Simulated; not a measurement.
## Where V_O (site 2) puts its levels in the gap of AlPO4 (P3_121)

Charge states of V_O (site 2) in AlPO4 (P3_121), set against the band edges. Model: a cell of 72 host atoms with 1 O taken out.

Method: place-levels on PBEsol runs: charge-transition levels and formation energies with image-charge correction and potential alignment at the atomic sites.

## Step 1: The starting structure

The cell holds 71 atoms: 12 Al, 12 P and 47 O. Cell: a = 9.958 Å, b = 9.958 Å, c = 11.022 Å, α = 90.0°, β = 90.0°, γ = 120.0°. It derives from AlPO4 (space group P3_121). Nearest the centre at fractional (0.708, 0.646, 0.398): P60 at 1.54 Å, Al55 at 1.74 Å, O71 at 2.50 Å, O62 at 2.50 Å, O64 at 2.53 Å, O44 at 2.81 Å, O65 at 2.85 Å, O52 at 2.88 Å.

Coordinates:

```xyz
71
Lattice="9.9577 0.0000 0.0000 -4.9788 8.6236 0.0000 0.0000 0.0000 11.0222" Properties=species:S:1:pos:R:3 pbc="T T T"
Al    2.3260    0.0000    3.6741
Al   -1.1630    2.0144    7.3481
Al    1.3264    2.2975    0.0000
P     2.3267    0.0000    9.1851
P    -1.1634    2.0150    1.8370
P     1.3261    2.2968    5.5111
O     0.2493    1.7871    1.2808
O     0.8171    3.6341    4.9548
O    -1.0664    3.2024    8.6289
O     2.7387    2.5247    6.0673
O     3.3066    0.6777    2.3933
O     1.4230    1.1094    9.7414
O     1.3434    1.2550    4.3815
O     3.2202    0.5360    8.0555
O     2.9046    2.5208    0.7074
O    -1.1460    3.0568    2.9666
O     0.7308    3.7758   10.3148
O     0.4151    1.7910    6.6407
Al   -0.1634    4.3118    3.6741
Al   -3.6524    6.3262    7.3481
Al   -1.1630    6.6093    0.0000
P    -0.1627    4.3118    9.1851
P    -3.6528    6.3268    1.8370
P    -1.1634    6.6086    5.5111
O    -2.2402    6.0989    1.2808
O    -1.6723    7.9459    4.9548
O    -3.5558    7.5142    8.6289
O     0.2493    6.8365    6.0673
O     0.8171    4.9895    2.3933
O    -1.0664    5.4212    9.7414
O    -1.1460    5.5668    4.3815
O     0.7308    4.8478    8.0555
O     0.4151    6.8326    0.7074
O    -3.6354    7.3686    2.9666
O    -1.7586    8.0877   10.3148
O    -2.0743    6.1028    6.6407
Al    7.3048    0.0000    3.6741
Al    3.8159    2.0144    7.3481
Al    6.3053    2.2975    0.0000
P     7.3056    0.0000    9.1851
P     3.8155    2.0150    1.8370
P     6.3049    2.2968    5.5111
O     5.2281    1.7871    1.2808
O     5.7960    3.6341    4.9548
O     3.9124    3.2024    8.6289
O     7.7175    2.5247    6.0673
O     8.2854    0.6777    2.3933
O     6.4019    1.1094    9.7414
O     6.3223    1.2550    4.3815
O     8.1991    0.5360    8.0555
O     7.8834    2.5208    0.7074
O     3.8329    3.0568    2.9666
O     5.7097    3.7758   10.3148
O     5.3940    1.7910    6.6407
Al    4.8154    4.3118    3.6741
Al    1.3264    6.3262    7.3481
Al    3.8159    6.6093    0.0000
P     4.8161    4.3118    9.1851
P     1.3261    6.3268    1.8370
P     3.8155    6.6086    5.5111
O     2.7387    6.0989    1.2808
O     3.3066    7.9459    4.9548
O     1.4230    7.5142    8.6289
O     5.2281    6.8365    6.0673
O     5.7960    4.9895    2.3933
O     3.9124    5.4212    9.7414
O     5.7097    4.8478    8.0555
O     5.3940    6.8326    0.7074
O     1.3434    7.3686    2.9666
O     3.2202    8.0877   10.3148
O     2.9046    6.1028    6.6407
```

Known beforehand: the electronic dielectric constant, (2.41, 2.41, 2.45), and the static one, 4.71, from a response run on this crystal (DFPT, PBEsol) at that run's own cell.

The cell's shortest repeat is 10.0 Å.

## Step 2: Charge states

Levels follow from differences of total energies between charge states, each relaxed by itself.

Each atom starts 0.05 Å or so off its site in a random direction. Forces are taken at one point at (¼, ¼, ¼). The cell holds 1 electron more than the neutral one, with a uniform background that keeps it neutral on the whole. The electron count is odd, so at least one spin is unpaired; this run locks the moment at 1 μB.

The sampling was tested on the host first: at the k-points planned (1x1x1 shifted 0.25 0.25 0.25) its energy lies 0.000 eV an atom from the dense-mesh value, under the bound of 0.02 eV set for this test; that bounds the host's error, not the defect's.

One of the inputs; charge, spin and start change from state to state.

qm1_M1.relax/input.yaml reads:

```yaml
crystal:
  lattice:
    - [4.9788425, 3.0e-08, 0.0]
    - [-2.48942127, 4.31180407, 0.0]
    - [0.0, 0.0, 11.02217119]
  atoms:
    - { symbol: Al, position: [0.46717172, 0.0, 0.33333333] }
    - { symbol: Al, position: [0.0, 0.46717172, 0.66666667] }
    - { symbol: Al, position: [0.53282828, 0.53282828, 0.0] }
    - { symbol: P, position: [0.46732054, 0.0, 0.83333333] }
    - { symbol: P, position: [0.0, 0.46732054, 0.16666667] }
    - { symbol: P, position: [0.53267946, 0.53267946, 0.5] }
    - { symbol: O, position: [0.25729462, 0.41445917, 0.11620082] }
    - { symbol: O, position: [0.58554083, 0.84283545, 0.44953416] }
    - { symbol: O, position: [0.15716455, 0.74270538, 0.78286749] }
    - { symbol: O, position: [0.84283545, 0.58554083, 0.55046584] }
    - { symbol: O, position: [0.74270538, 0.15716455, 0.21713251] }
    - { symbol: O, position: [0.41445917, 0.25729462, 0.88379918] }
    - { symbol: O, position: [0.41536402, 0.29106463, 0.3975139] }
    - { symbol: O, position: [0.70893537, 0.12429939, 0.73084723] }
    - { symbol: O, position: [0.87570061, 0.58463598, 0.06418056] }
    - { symbol: O, position: [0.12429939, 0.70893537, 0.26915277] }
    - { symbol: O, position: [0.58463598, 0.87570061, 0.93581944] }
    - { symbol: O, position: [0.29106463, 0.41536402, 0.6024861] }
  supercell: [2, 2, 1]
  defects: [{ vacancy: 66 }]
total_charge: -1
basis:
  ecutwfc: 420
  xc_grid: 2
hamiltonian:
  xc: pbesol
kpoints:
  mp_grid: { grid: [1, 1, 1], shift: [0.25, 0.25, 0.25] }
magnetization:
  spin_polarized: true
  initial_magnetization: 1
  spin_locking: { lock_magnetization: hard }
scf:
  occupations: { method: fixed }
  max_iter: 60
output:
  forces: true
  charged_corrections: { epsilon: [2.41, 2.41, 2.45], static_epsilon: 4.71 }
relax:
  f_tol: 0.02
  max_steps: 80
  random_displacement: { amplitude: 0.05, seed: 1636 }
checkpoint:
  write: "../qm1_M1.relax.run"
  compress: false
  write_wavefunctions: true
  write_every: 100000
```

Launch:

```console
$ dft run input.yaml --threads 4 --pin off --max-ram 7536MiB --backend cpu --events-out ev --progress --plain --runs-dir out
```

The relaxed structure is kept and the sampling changed to a 2×2×2 shifted mesh.

The run of this state that the levels use, under PBEsol:

qm1_M1.point/input.yaml reads:

```yaml
crystal:
  checkpoint: "../qm1_M1.relax.run"
  host: checkpoint
total_charge: -1
basis:
  ecutwfc: 420
  xc_grid: 2
hamiltonian:
  xc: pbesol
kpoints:
  mp_grid: { grid: [2, 2, 2], shift: [0.5, 0.5, 0.5] }
magnetization:
  spin_polarized: true
  initial_magnetization: 1
  spin_locking: { lock_magnetization: hard }
scf:
  occupations: { method: fermi_dirac, width: 0.01 }
  max_iter: 60
output:
  forces: true
  eigenvalues: true
  charged_corrections:
    epsilon: [2.41, 2.41, 2.45]
    static_epsilon: 4.71
    defect_position: [0.707682, 0.645532, 0.397514]
  eigenstates: { localisation: true }
  populations: true
  efg: {}
checkpoint:
  read: "../qm1_M1.relax.run"
  write: "../qm1_M1.point.run"
  compress: false
  write_wavefunctions: false
  write_every: 100000
```

Relaxations under PBEsol at one point at (¼, ¼, ¼); times on 4 threads of Intel Xeon Platinum 8259CL at 2.50GHz (Skylake/Cascade Lake), shared host:

| charge | moment (μB) | occupations | outcome | steps | largest displacement against the far atoms (Å) | time |
| --- | --- | --- | --- | --- | --- | --- |
| −1 | 1 | fixed | converged | 16 | 0.41 | 4 min |
| 0 | 0 | fixed | converged | 8 | 0.59 | 62 s |
| +1 | 1 | fixed | converged | 10 | 0.31 | 2.7 min |
| +2 | 0 | fixed | converged | 19 | 1.51 | 2.5 min |

Single points under PBEsol at a 2×2×2 shifted mesh; times on 4 threads of Intel Xeon Platinum 8259CL at 2.50GHz (Skylake/Cascade Lake), shared host:

```csv
charge,moment (μB),occupations,outcome,time
−1,1,fermi-dirac,converged,1.9 min
0,0,fermi-dirac,converged,51 s
+1,1,fermi-dirac,converged,1.8 min
+2,0,fermi-dirac,converged,50 s
```

Distances (Å) from the ideal centre to the nearest atoms after relaxation with PBEsol:

| charge | moment (μB) | 1. | 2. | 3. | 4. | 5. | 6. |
| --- | --- | --- | --- | --- | --- | --- | --- |
| −1 | 1 | P 1.37 | Al 1.42 | O 2.25 | O 2.29 | O 2.63 | O 2.72 |
| 0 | 0 | P 1.15 | Al 1.56 | O 2.00 | O 2.27 | O 2.44 | O 2.65 |
| +1 | 1 | P 1.53 | Al 2.04 | O 2.33 | O 2.44 | O 2.55 | O 2.74 |
| +2 | 0 | O 2.61 | O 2.76 | Al 2.79 | P 2.96 | O 2.97 | O 3.03 |

## Step 3: Levels against the band edges, PBEsol

A charged cell interacts with its images and the background, and its potential has another zero than the host's. place-levels removes the first by a point-charge model, screened by the static dielectric constant since the ions have relaxed around the charge, and the second by comparing potentials at atoms far from the defect.

The host is a run of the defect-free crystal in the same cutoffs, grids and k-points, so that basis and sampling errors cancel in part in the differences. The host is run in a cell of 18 atoms on a matching mesh. Its band edges are searched through the zone by a band path, so the gap is smaller than, or equal to, that on the mesh. Chemical potentials are energies per atom of O (O2 molecule), run with the same functional and cutoff.

levels.point.yaml reads:

```yaml
host:
  run: host.point.run
states: [qm1_M1.point.run, q0.point.run, qp1_M1.point.run, qp2.point.run]
geometry_from:
  qm1_M1.point.run: qm1_M1.relax.run
  q0.point.run: q0.relax.run
  qp1_M1.point.run: qp1_M1.relax.run
  qp2.point.run: qp2.relax.run
  host.point.run: host.relax.run
chemical_potentials:
  O:
    energy: -558.282649
    dataset: "<sha256 of the dataset>"
epsilon: [2.41, 2.41, 2.45]
static_epsilon: 4.71
vertical:
  - { from: qm1_M1.point.run, to: qm1_M1.point_neutral.run }
  - { from: qp1_M1.point.run, to: qp1_M1.point_neutral.run }
  - { from: qp2.point.run, to: qp2.point_neutral.run }
```

Launch:

```console
$ dft place-levels levels.point.yaml -- --threads 4 --pin off --max-ram 7536MiB
```

Numbers of over 12 decimals in the logs are rounded to 6 here.

Log:

```text
[... repeated set-up lines and file paths are left out, and long positions are rounded to six places ...]
(+2/+1) 2.636 eV above the valence edge, 3.027 eV under the conduction edge; not on the lower envelope
(+1/0) 0.458 eV above the valence edge, 5.206 eV under the conduction edge; not on the lower envelope
(0/-1) 6.099 eV above the valence edge, in the conduction band
(+2/0) 1.547 eV above the valence edge, 4.117 eV under the conduction edge: charges between them are lowest nowhere
formation energy of charge +2: +1.701 eV with the Fermi level at the valence edge
formation energy of charge +1: +4.338 eV with the Fermi level at the valence edge
formation energy of charge 0: +4.795 eV with the Fermi level at the valence edge
formation energy of charge -1: +10.894 eV with the Fermi level at the valence edge
vertical -1 to 0: no energy, since no alignment is typed
  the change from vertical[0].from (qm1_M1.point.run) to vertical[0].to (qm1_M1.point_neutral.run): by its potential at epsilon [2.41, 2.41, 2.45] it stands at 0.669 0.611 0.374, with an rms radius of about 2.1 Å (1.1 1.3 1.2 Å across the planes of the cell's [...]
vertical +1 to 0: no energy, since no alignment is typed
  the change from vertical[1].from (qp1_M1.point.run) to vertical[1].to (qp1_M1.point_neutral.run): by its potential at epsilon [2.41, 2.41, 2.45] it stands at 0.751 0.700 0.453, with an rms radius of about 1.4 Å (0.4 0.9 1.0 Å across the planes of the cell's [...]
vertical +2 to 0: no energy, since no alignment is typed
  the change from vertical[2].from (qp2.point.run) to vertical[2].to (qp2.point_neutral.run): by its potential at epsilon [2.41, 2.41, 2.45] it stands at 0.781 0.124 0.556, with an rms radius of about 4.8 Å (1.9 2.6 3.5 Å across the planes of the cell's [...]
  edges by pbesol, gap 5.664 eV; the host is sampled to repeats of 19.92 Å
  the defect's cells are sampled to repeats of 19.92 Å, like sampling
  charge +2: -41609.8444 eV with its correction of +0.839 eV, at epsilon 4.71, aligned at sites: -0.4618 eV, mean over 36 atomic sites at or beyond 4.98 Å from the defect at [0.7077, 0.6455, 0.3975], with +0.041206 for the charge's moments and without [...]
  charge +1: -41605.1907 eV with its correction of +0.299 eV, at epsilon 4.71, aligned at sites: -0.1413 eV, mean over 36 atomic sites at or beyond 4.98 Å from the defect at [0.7077, 0.6455, 0.3975], with -0.003980 for the charge's moments and without [...]
  charge 0: +0.000 eV for its dipole among its images, +0.000 omitted
  charge -1: -41594.5994 eV with its correction of +0.460 eV, at epsilon 4.71, aligned at sites: -0.0189 eV, mean over 36 atomic sites at or beyond 4.98 Å from the defect at [0.7077, 0.6455, 0.3975], with -0.002473 for the charge's moments and without [...]
  of states[3] (qp2.point.run): it parts from the run at its places by a charge that spreads by about 3.5 Å along one vector (1.9 Å or more is wide), by its potential at epsilon [2.41, 2.41, 2.45], taken for that of held ions (one typed too small widens it), [...]
  of states[2] (qp1_M1.point.run): its displacements don't fall off away from the defect: farther atoms stand 0.029 Å off the host's places. [...]
  of states[1] (q0.point.run): its displacements don't fall off away from the defect: farther atoms stand 0.043 Å off the host's places. [...]
  of states[0] (qm1_M1.point.run): its displacements don't fall off away from the defect: farther atoms stand 0.075 Å off the host's places. [...]
  of vertical[0].from (qm1_M1.point.run): its displacements don't fall off away from the defect: farther atoms stand 0.075 Å off the host's places. [...]
  of vertical[0].to (qm1_M1.point_neutral.run): its displacements don't fall off away from the defect: farther atoms stand 0.075 Å off the host's places. [...]
  of vertical[1].from (qp1_M1.point.run): its displacements don't fall off away from the defect: farther atoms stand 0.029 Å off the host's places. [...]
  of vertical[1].to (qp1_M1.point_neutral.run): its displacements don't fall off away from the defect: farther atoms stand 0.029 Å off the host's places. [...]
  of vertical[2].from (qp2.point.run): it parts from the run at its places by a charge that spreads by about 3.5 Å along one vector (1.9 Å or more is wide), by its potential at epsilon [2.41, 2.41, 2.45], taken for that of held ions (one typed too small [...]
```

Wall time 0.66 s (4 threads of Intel Xeon Platinum 8259CL at 2.50GHz (Skylake/Cascade Lake), shared host).

Under PBEsol the gap is 5.66 eV, (+2/+1) 2.64, (+1/0) 0.46, (0/−1) 6.10 (outside the gap) eV; the steps are inverted, so the lowest state changes at (+2/0) 1.55 eV.

Levels between the charges placed, in eV above the valence top:

```csv
,gap (eV),(+2/+1),(+1/0),(0/−1)
PBEsol,5.66,2.64,0.46,6.10
```

Corrections by state:

| charge | moment (μB) | image terms and alignment (eV) | band filling (eV) | ε used | over the lowest of its charge, as the program ranks them, band filling apart (eV) |
| --- | --- | --- | --- | --- | --- |
| +2 | 0.0 | 0.839 | - | 4.71 | 0.000 |
| +1 | 1.0 | 0.299 | - | 4.71 | 0.000 |
| 0 | 0.0 | 0.000 | - | - | 0.000 |
| −1 | 1.0 | 0.460 | - | 4.71 | 0.000 |

The charged structures listed were also run neutral, and place-levels reads from each pair, by the potential or the spins, how wide the charge is by which they differ; that can be the carrier of either run.

```csv
charge,rms radius (Å),spread where it is widest against the cell (Å),wide from (Å),reading
+2,4.8,3.53,1.91,wide
+1,1.4,0.93,1.49,narrow
−1,2.1,1.32,1.49,narrow
```

The neutral runs of these pairs need not share the spin of the lowest neutral state, and very wide values only mean spread over the cell.

From the program's caveats on the states, each cut to its opening words:

- charge +2: it parts from the run at its places by a charge that spreads by about 3.5 Å along one vector (1.9 Å or more is wide), by its potential at epsilon [2.41, 2.41, [...]
- charge +2: its alignment with the host at atomic sites is doubtful: the mean over the far sites moves by +0.0614 eV from their farther parts to their nearer, more than [...]
- charge +2: the far atoms show a dipole or second moment of the defect's charge, for which the correction takes or leaves out 1.967 eV: further moments aren't read, and [...]
- charge +1 (1 μB): its displacements don't fall off away from the defect: farther atoms stand 0.029 Å off the host's places
- charge +1 (1 μB): flagged: stability check not made
- charge 0: its displacements don't fall off away from the defect: farther atoms stand 0.043 Å off the host's places
- charge −1 (1 μB): its displacements don't fall off away from the defect: farther atoms stand 0.075 Å off the host's places

(Continued in part 2 of 2.)

[Logs are printed without paths, hosts, clocks, repeated set-up lines and the standing remarks that a program may print on its own settings, such as how far it seeks lower states.]

[Hosts, paths, dates, database ids (printed as entryN), source tags and the programs' standing remarks are cut or masked in the printed files.]

[Where a table of states has a column of steps, it counts the stored structures, which are thinned; the runs took as many ionic steps or more.]

[A defect's name tells the site on which it was built; relaxed atoms can leave that site.]

[For some hosts the program warned that the k-mesh of the response run may be too coarse for force constants and the static dielectric constant; such warnings are not shown here.]
